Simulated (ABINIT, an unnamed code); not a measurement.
# Quasiparticle gap of Cs2GeF6 (Fm-3m) in ABINIT, part 3 of 3

Aim: the G0W0 gap of Cs2GeF6 (Fm-3m) on LDA, step by step.

ABINIT 10.8.3; LDA and many-body steps on it, plane waves. Known limits of the many-body steps: not at the basis limit; no spin-orbit coupling; coarse k mesh.

So far. Step 4 (Empty states on the mesh, 2×2×2 mesh, 325 bands): On this mesh the gap is 6.312 eV. Step 5 (Screening, 2×2×2 mesh, 297 bands, screening to 217.7 eV): Local fields lower ε∞ by 13 %. On a Γ-centred mesh this coarse the value itself is usually too large, while a short band sum pulls it down.

The database entry behind the starting cell is an old determination (1927), so it need not match the best structure at ambient conditions.

**6. Self-energy, 2×2×2 mesh, 297 bands, screening to 217.7 eV**

The self-energy is evaluated for the states that the input lists, and the levels follow from it, in one-shot runs by the linearised quasiparticle equation.

This step: G0W0 on LDA, plane waves, norm-conserving pseudopotentials.

Input file run.abi:

```
acell 3*1.0 Angstrom
rprim 
  0.000000000000 4.495000000000 4.495000000000
  4.495000000000 0.000000000000 4.495000000000
  4.495000000000 4.495000000000 0.000000000000
ntypat 3
znucl 55 32 9
natom 9
typat 1 1 2 3 3 3 3 3 3
xred 
  0.250000000000 0.250000000000 0.250000000000
  0.750000000000 0.750000000000 0.750000000000
  0.000000000000 0.000000000000 0.000000000000
  0.800000000000 0.200000000000 0.200000000000
  0.200000000000 0.800000000000 0.200000000000
  0.200000000000 0.800000000000 0.800000000000
  0.800000000000 0.200000000000 0.800000000000
  0.200000000000 0.200000000000 0.800000000000
  0.800000000000 0.800000000000 0.200000000000
pp_dirpath "pseudos"
pseudos "Cs.upf, Ge.upf, F.upf"
ecut 56
ngkpt 2 2 2
nshiftk 1
shiftk 0 0 0
kptopt 1
chksymbreak 0
istwfk *1
occopt 1
irdwfk 1
optdriver 4
nband 297
gwcalctyp 0
ecutsigx 56
symsigma 1
nkptgw 1
kptgw 
  0.0000000000 0.0000000000 0.0000000000
bdgw 
  39 44
ecuteps 8
irdscr 1
ppmodel 1
indata_prefix "in"
outdata_prefix "out"
tmpdata_prefix "tmp"
```

On the command line:

```console
$ OMP_NUM_THREADS=1 mpirun -n 8 abinit run.abi > log
```

Numbers of over 12 decimals in the logs are rounded to 6 here.

Log:

```text
.Version 10.8.3 of ABINIT. v10.8.2 released Aug 2026.

 Symmetries : space group Fm -3 m (#225); Bravais cF (face-center cubic)
[... echo of the input left out ...]
== DATASET  1 ==================================================================
-   mpi_nproc: 8, omp_nthreads: 1 (-1 if OMP is not activated)

--- !DatasetInfo
iteration_state: {dtset: 1, }
dimensions: {natom: 9, nkpt: 3, mband: 297, nsppol: 1, nspinor: 1, nspden: 1, mpw: 24628, }
cutoff_energies: {ecut:  56.0, pawecutdg:  -1.0, }
electrons: {nelect:   8.20000000E+01, charge:   0.00000000E+00, occopt:   1.00000000E+00, tsmear:   1.00000000E-02, }

 SIGMA: Calculation of the GW corrections

 Based on a program developped by R.W. Godby, V. Olevano, G. Onida, and L. Reining.
 Incorporated in ABINIT by V. Olevano, G.-M. Rignanese, and M. Torrent.
.Using double precision arithmetic ; gwpc =  8

[... cell and pseudopotentials left out ...]
--------------------------------------------------------------------------------

 ==== K-mesh for the wavefunctions ====
 Number of points in the irreducible wedge :     3
[... list of points left out ...]
 Together with 48 symmetry operations and time-reversal symmetry
 yields     8 points in the full Brillouin Zone.

 ==== Q-mesh for screening function ====
 Number of points in the irreducible wedge :     3
[... list of points left out ...]
 Together with 48 symmetry operations and time-reversal symmetry
 yields     8 points in the full Brillouin Zone.

 vcoul_init : cutoff-mode = AUXILIARY_FUNCTION
 q-points for optical limit:   1
     1)      0.000010    0.000020    0.000030
 setmesh: FFT mesh size selected  =    81x   81x   81
          total number of points  =       531441

 Number of electrons calculated from density =   82.0000; Expected =   82.0000
 average of density, n =  0.066896
 r_s =    1.5282
 omega_plasma =   24.9491 [eV]

 === KS Band Gaps ===
  >>>> For spin  1
   Minimum direct gap =   6.3124 [eV], located at k-point      :   0.0000  0.0000  0.0000
   Fundamental gap    =   6.3124 [eV], Top of valence bands at :   0.0000  0.0000  0.0000
                                       Bottom of conduction at :   0.0000  0.0000  0.0000
 SIGMA fundamental parameters:
 PLASMON POLE MODEL  1
 number of plane-waves for SigmaX                24357
 number of plane-waves for SigmaC and W           1363
 number of plane-waves for wavefunctions         24357
 number of bands                                   297
 number of independent spin polarizations            1
 number of spinorial components                      1
 number of k-points in IBZ                           3
 number of q-points in IBZ                           3
 number of symmetry operations                      48
 number of k-points in BZ                            8
 number of q-points in BZ                            8
 number of frequencies for dSigma/dE                 9
 frequency step for dSigma/dE [eV]                0.25
 number of omega for Sigma on real axis              0
 max omega for Sigma on real axis  [eV]           0.00
 zcut for avoiding poles [eV]                     0.10

 EPSILON^-1 parameters (SCR file):
 dimension of the eps^-1 matrix on file           1363
 dimension of the eps^-1 matrix used              1363
 number of plane-waves for wavefunctions         24357
 number of bands                                   297
 number of q-points in IBZ                           3
 number of frequencies                               2
 number of real frequencies                          1
 number of imag frequencies                          1

 matrix elements of self-energy operator (all in [eV])

 Perturbative Calculation

--- !SelfEnergy_ee
iteration_state: {dtset: 1, }
kpoint     : [   0.000,    0.000,    0.000, ]
spin       : 1
KS_gap     :    6.312
QP_gap     :   10.348
Delta_QP_KS:    4.036
data: !SigmaeeData |
     Band     E0 <VxcDFT>   SigX SigC(E0)      Z dSigC/dE  Sig(E)    E-E0       E
       39  -1.490 -22.553 -30.168   5.262   0.807  -0.240 -24.451  -1.897  -3.387
       40  -1.490 -22.553 -30.168   5.262   0.807  -0.240 -24.451  -1.897  -3.387
       41  -1.490 -22.553 -30.168   5.262   0.807  -0.240 -24.451  -1.897  -3.387
       42   4.822 -12.263  -7.488  -2.357   0.884  -0.131 -10.124   2.139   6.961
       43   7.199  -8.399  -3.707  -2.682   0.893  -0.120  -6.605   1.794   8.994
       44   7.199  -8.399  -3.707  -2.682   0.893  -0.120  -6.605   1.794   8.994

== END DATASET(S) ==============================================================
================================================================================

 -outvars: echo values of variables after computation  --------
           etotal      0.0000000000E+00
            nband         297
             nkpt           3
          spgroup         225
 [... the other variables as echoed above ...]

 Calculation completed.
```

This step gave:

| Quantity | Value |
| --- | --- |
| G0W0 gap on the points computed | 10.35 eV |
| starting gap on the mesh | 6.312 eV |
| k of the valence top | 0, 0, 0 |
| k of the conduction bottom | 0, 0, 0 |
| Z at the valence top | 0.807 |
| Z at the conduction bottom | 0.884 |
| least direct G0W0 gap on the computed points | 10.35 eV |

The gap on the mesh goes from 6.31 eV to 10.35 eV, a correction of +4.04 eV.

Limits: finite bands, cutoff and mesh; no spin-orbit coupling; coarse k mesh. v1 is the top filled band, c1 the lowest empty one. The levels before and after the correction (eV, zero at the valence-band top of each column):

```csv
,conduction bottom,valence top
Kohn-Sham,6.31,0.00
G0W0,10.35,0.00
```

```csv
,level,energy (eV)
Kohn-Sham,Γ v3-v1,0.000
Kohn-Sham,Γ c1,6.312
Kohn-Sham,Γ c2-c3,8.689
G0W0,Γ v3-v1,0.000
G0W0,Γ c1,10.348
G0W0,Γ c2-c3,12.381
```

**8. Results**

```
LDA gap              : 6.31 eV, direct
G0W0 gap on the mesh : 10.35 eV
GW settings          : 2×2×2 mesh, 297 bands, screening to 217.7 eV, Godby-Needs plasmon pole
known limits         : not at the basis limit; no spin-orbit coupling; coarse k mesh
```

**Reading.** G0W0 moves the gap on the mesh from 6.31 eV to 10.35 eV (+4.04 eV), with Z of 0.81 and 0.88 at the edges. Local fields lower the RPA ε∞ on this mesh from 2.33 to 2.03; a Γ-centred mesh this coarse tends to raise both, most where the direct gap is narrow, while a short band sum lowers them. Only 1 of the mesh's irreducible points was corrected, so a valley elsewhere could overtake. Bands and cutoff are finite, so the gap is not at the basis limit. The miss can reach some tenths of an eV and take either sign; the mesh is an error of its own. In the G0W0 run levels were corrected at 1 k point alone, so a gap called «on the mesh» is the least over those, and an edge elsewhere would be missed. The 2×2×2 mesh is coarse for this cell, which bears on the long-range parts of exchange and screening. The many-body steps are scalar-relativistic: spin-orbit coupling is not in them.

[Paths, hosts, dates, memory and timing lines, banners, echoed tables and standing remarks are left out of the program output.]

[Logs are printed without paths, hosts, clocks, repeated set-up lines and the standing remarks that a program may print on its own settings, such as how far it seeks lower states.]

[Runs of the session that timed out or met a known fault of the program may be left out.]

[Hosts, paths, dates, database ids (printed as entryN), source tags and the programs' standing remarks are cut or masked in the printed files.]

[G0W0 gaps are taken among the corrected bands and points alone; a level outside them can change the order at an edge.]

[Where the unnamed code stands beside ABINIT at settings called matched, ABINIT's density can come from a denser mesh and the files from another edition; pairs whose starting gaps differed by over 0.03 eV were left out, so agreement reads better than it is.]
